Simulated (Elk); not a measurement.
# MgO (Periclase): what the settings do to the optical spectrum, part 2 of 2

How far do the settings move the optical read-outs of MgO (Periclase)? The cell comes from an older database entry, whose edges can differ from later determinations, mostly by under a per cent.

Elk 11.2.3 (patched build); DFT, PBE, all-electron APW+lo, Dirac cores, scalar-relativistic bands, independent-particle optical response without local fields.

So far. Step 8 (Scissors of 1.5 eV): ε∞ goes from 3.15 to 2.90 and the main peak goes from 11.1 to 12.6 eV, at about the same cost with the bands' step included (this step alone took 4.2 s, against 4.2 s).

The database entry behind the starting cell differs from later determinations by our own check (about 0.1 % long), so it need not match the best structure at ambient conditions.

## (9) Scissors of 2 eV

The input, elk.in:

```
tasks
  121

optcomp
  1 1

xctype
  20

nempty
  12

lorbcnd
  .true.

rgkmax
  7.0

swidth
  0.0055124

wplot
  400 100 0
  0.0 0.51449

scissor
  0.073499

sppath
  './'

avec
  0.000000000000 3.984487533773 3.984487533773
  3.984487533773 0.000000000000 3.984487533773
  3.984487533773 3.984487533773 0.000000000000

atoms
  2
  'Mg.in'
  1
  0.000000000000 0.000000000000 0.000000000000   0.000 0.000 0.000
  'O.in'
  1
  0.500000000000 0.500000000000 0.500000000000   0.000 0.000 0.000

ngridk
  14 14 14
```

Started as:

```
$ OMP_NUM_THREADS=4 elk
```

Log:

```text
┌─────────────────────────────────┐
│ Elk code version 11.2.3 started │
└─────────────────────────────────┘

Info(readinput): the functional depends on the density's gradient
 muffin-tin radial points multiplied by    2.00000
 (not where nrmtscf is given)

┌────────────────────┐
│ Current task : 121 │
└────────────────────┘
Info(checkmt): changed muffin-tin radius of species 1 (Mg) from   2.2000 to   2.1640
Info(checkmt): changed muffin-tin radius of species 2 (O) from   1.8000 to   1.7705

Info(dielectric):
 dielectric tensor written to EPSILON_ij.OUT
 optical conductivity written to SIGMA_ij.OUT
 for components
  i = 1, j = 1

┌──────────────────┐
│ Elk code stopped │
└──────────────────┘
```

The job ended after 4.3 s (4 threads of Arm Neoverse N1, shared host; peak memory 0.03 GiB).

This step gave:

| Property | Result |
| --- | --- |
| electronic dielectric constant ε∞, mean over x, y and z (by symmetry where fewer were run) | 2.833 |
| main peak of Im epsilon, first axis | 13.10 eV |

The Im ε has structure finer than the step of the table below, so its rows give means over 0.25 eV, whole bins alone (the curve runs from 0 to 14.0 eV). Peaks (eV: height): base run 8.960: 3.56, 10.220: 3.40, 11.095: 5.46; scissors of 2 eV 10.955: 3.56, 12.215: 3.40, 13.090: 5.46.

The runs together. Table of Im ε by photon energy; means over each step:

```tsv
photon energy (eV)	base run	scissors of 2 eV
0.25	0.00153	8.3e-4
0.50	0.00308	0.00166
0.75	0.00467	0.00250
1.00	0.00632	0.00336
1.25	0.00805	0.00425
1.50	0.00989	0.00516
1.75	0.0119	0.00611
2.00	0.0140	0.00710
2.25	0.0164	0.00815
2.50	0.0191	0.00926
2.75	0.0223	0.0105
3.00	0.0259	0.0117
3.25	0.0304	0.0131
3.50	0.0360	0.0147
3.75	0.0435	0.0164
4.00	0.0544	0.0183
4.25	0.0725	0.0204
4.50	0.115	0.0229
4.75	0.224	0.0259
5.00	0.422	0.0294
5.25	0.674	0.0336
5.50	0.669	0.0391
5.75	0.840	0.0465
6.00	1.15	0.0572
6.25	0.743	0.0753
6.50	1.01	0.118
6.75	1.35	0.226
7.00	1.37	0.424
7.25	1.08	0.677
7.50	1.47	0.671
7.75	1.71	0.842
8.00	1.77	1.15
8.25	2.16	0.746
8.50	2.80	1.02
8.75	2.92	1.35
9.00	3.44	1.37
9.25	2.87	1.08
9.50	3.04	1.47
9.75	2.74	1.71
10.00	2.74	1.77
10.25	3.23	2.16
10.50	2.71	2.80
10.75	3.43	2.92
11.00	5.08	3.44
11.25	5.03	2.87
11.50	4.28	3.04
11.75	3.38	2.74
12.00	3.14	2.74
12.25	3.30	3.23
12.50	2.98	2.71
12.75	2.70	3.43
13.00	2.58	5.08
13.25	2.52	5.03
13.50	2.13	4.28
13.75	2.33	3.38
```

ε∞ goes from 3.15 to 2.83, at about the same cost with the bands' step included (this step alone took 4.3 s, against 4.2 s).

## (10) Scissors of 3 eV

Edit elk.in of step 9 so:

```diff
@@ -26,3 +26,3 @@
 scissor
-  0.073499
+  0.110248
```

Started as:

```
$ OMP_NUM_THREADS=4 elk
```

Log:

```text
┌─────────────────────────────────┐
│ Elk code version 11.2.3 started │
└─────────────────────────────────┘

Info(readinput): the functional depends on the density's gradient
 muffin-tin radial points multiplied by    2.00000
 (not where nrmtscf is given)

┌────────────────────┐
│ Current task : 121 │
└────────────────────┘
Info(checkmt): changed muffin-tin radius of species 1 (Mg) from   2.2000 to   2.1640
Info(checkmt): changed muffin-tin radius of species 2 (O) from   1.8000 to   1.7705

Info(dielectric):
 dielectric tensor written to EPSILON_ij.OUT
 optical conductivity written to SIGMA_ij.OUT
 for components
  i = 1, j = 1

┌──────────────────┐
│ Elk code stopped │
└──────────────────┘
```

It took 4.2 s on 4 threads; peak memory 0.03 GiB.

Read-outs, printed or worked out from the files:

```
electronic dielectric constant ε∞, mean over x, y and z (by symmetry where fewer were run) : 2.709
```

The Im ε has structure finer than the step of the table below, so its rows give means over 0.5 eV, whole bins alone (the curve runs from 0 to 14.0 eV). Peaks (eV: height): base run 8.96: 3.56, 10.22: 3.40, 11.10: 5.46; scissors of 3 eV 8.99: 1.30, 11.97: 3.57, 13.23: 3.39.

The runs together. Table of Im ε by photon energy; means over each step:

```tsv
photon energy (eV)	base run	scissors of 3 eV
0.5	0.00309	0.00129
1.0	0.00633	0.00260
1.5	0.00990	0.00397
2.0	0.0141	0.00542
2.5	0.0192	0.00701
3.0	0.0260	0.00877
3.5	0.0363	0.0108
4.0	0.0553	0.0131
4.5	0.126	0.0159
5.0	0.444	0.0195
5.5	0.706	0.0240
6.0	0.987	0.0304
6.5	1.01	0.0402
7.0	1.28	0.0589
7.5	1.44	0.129
8.0	1.81	0.447
8.5	2.66	0.709
9.0	3.21	0.989
9.5	2.96	1.01
10.0	2.87	1.29
10.5	2.89	1.44
11.0	4.81	1.82
11.5	4.25	2.67
12.0	3.18	3.21
12.5	3.01	2.97
13.0	2.61	2.87
13.5	2.22	2.89
```

ε∞ goes from 3.15 to 2.71, at about the same cost with the bands' step included (this step alone took 4.2 s, against 4.2 s).

## (11) The ladder

Times include the step that made the bands; memory is that of the last step alone.

Times are for 4 threads of Arm Neoverse N1, shared host. The runs compared:

```tsv
no.	run	electronic dielectric constant ε∞, mean over x, y and z (by symmetry where fewer were run)	time	memory (GiB)
1	independent particles	3.154	20 s	0.03
2	scissors of 0.25 eV	3.107	20 s	0.03
3	scissors of 0.5 eV	3.062	20 s	0.03
4	scissors of 0.75 eV	3.019	20 s	0.03
5	scissors of 1 eV	2.978	20 s	0.03
6	scissors of 1.5 eV	2.902	20 s	0.03
7	scissors of 2 eV	2.833	20 s	0.03
8	scissors of 3 eV	2.709	20 s	0.03
```

## (12) Results

```yaml
electronic_dielectric_constant_eps_infinity_mean_over_x_y_and_z_by_symmetry_where_fewer_were_run_independent_particles: 3.15
main_peak_of_im_epsilon_first_axis: 11.1 eV
```

ε∞ moves most in “scissors of 3 eV” (-14 %), “scissors of 2 eV” (-10 %) and “scissors of 1.5 eV” (-8 %). On the mesh the gap is 4.76 eV and the least direct gap 4.76 eV. Across the runs of step 11 the electronic dielectric constant ε∞, mean over x, y and z (by symmetry where fewer were run) runs from 2.71 (scissors of 3 eV) to 3.15 (independent particles). Excitons and phonon-assisted transitions are missing, and so are local fields; PBE gaps are as a rule too small, which pulls the onset down and ε∞ up. The sum runs over mesh points, so small or evenly spaced maxima can still be ripples of the mesh.

[Machine, clock and banner lines and Python warnings are left out of the logs.]

[Logs are printed without paths, hosts, clocks, repeated set-up lines and the standing remarks that a program may print on its own settings, such as how far it seeks lower states.]

[Hosts, paths, dates, database ids (printed as entryN), source tags and the programs' standing remarks are cut or masked in the printed files.]
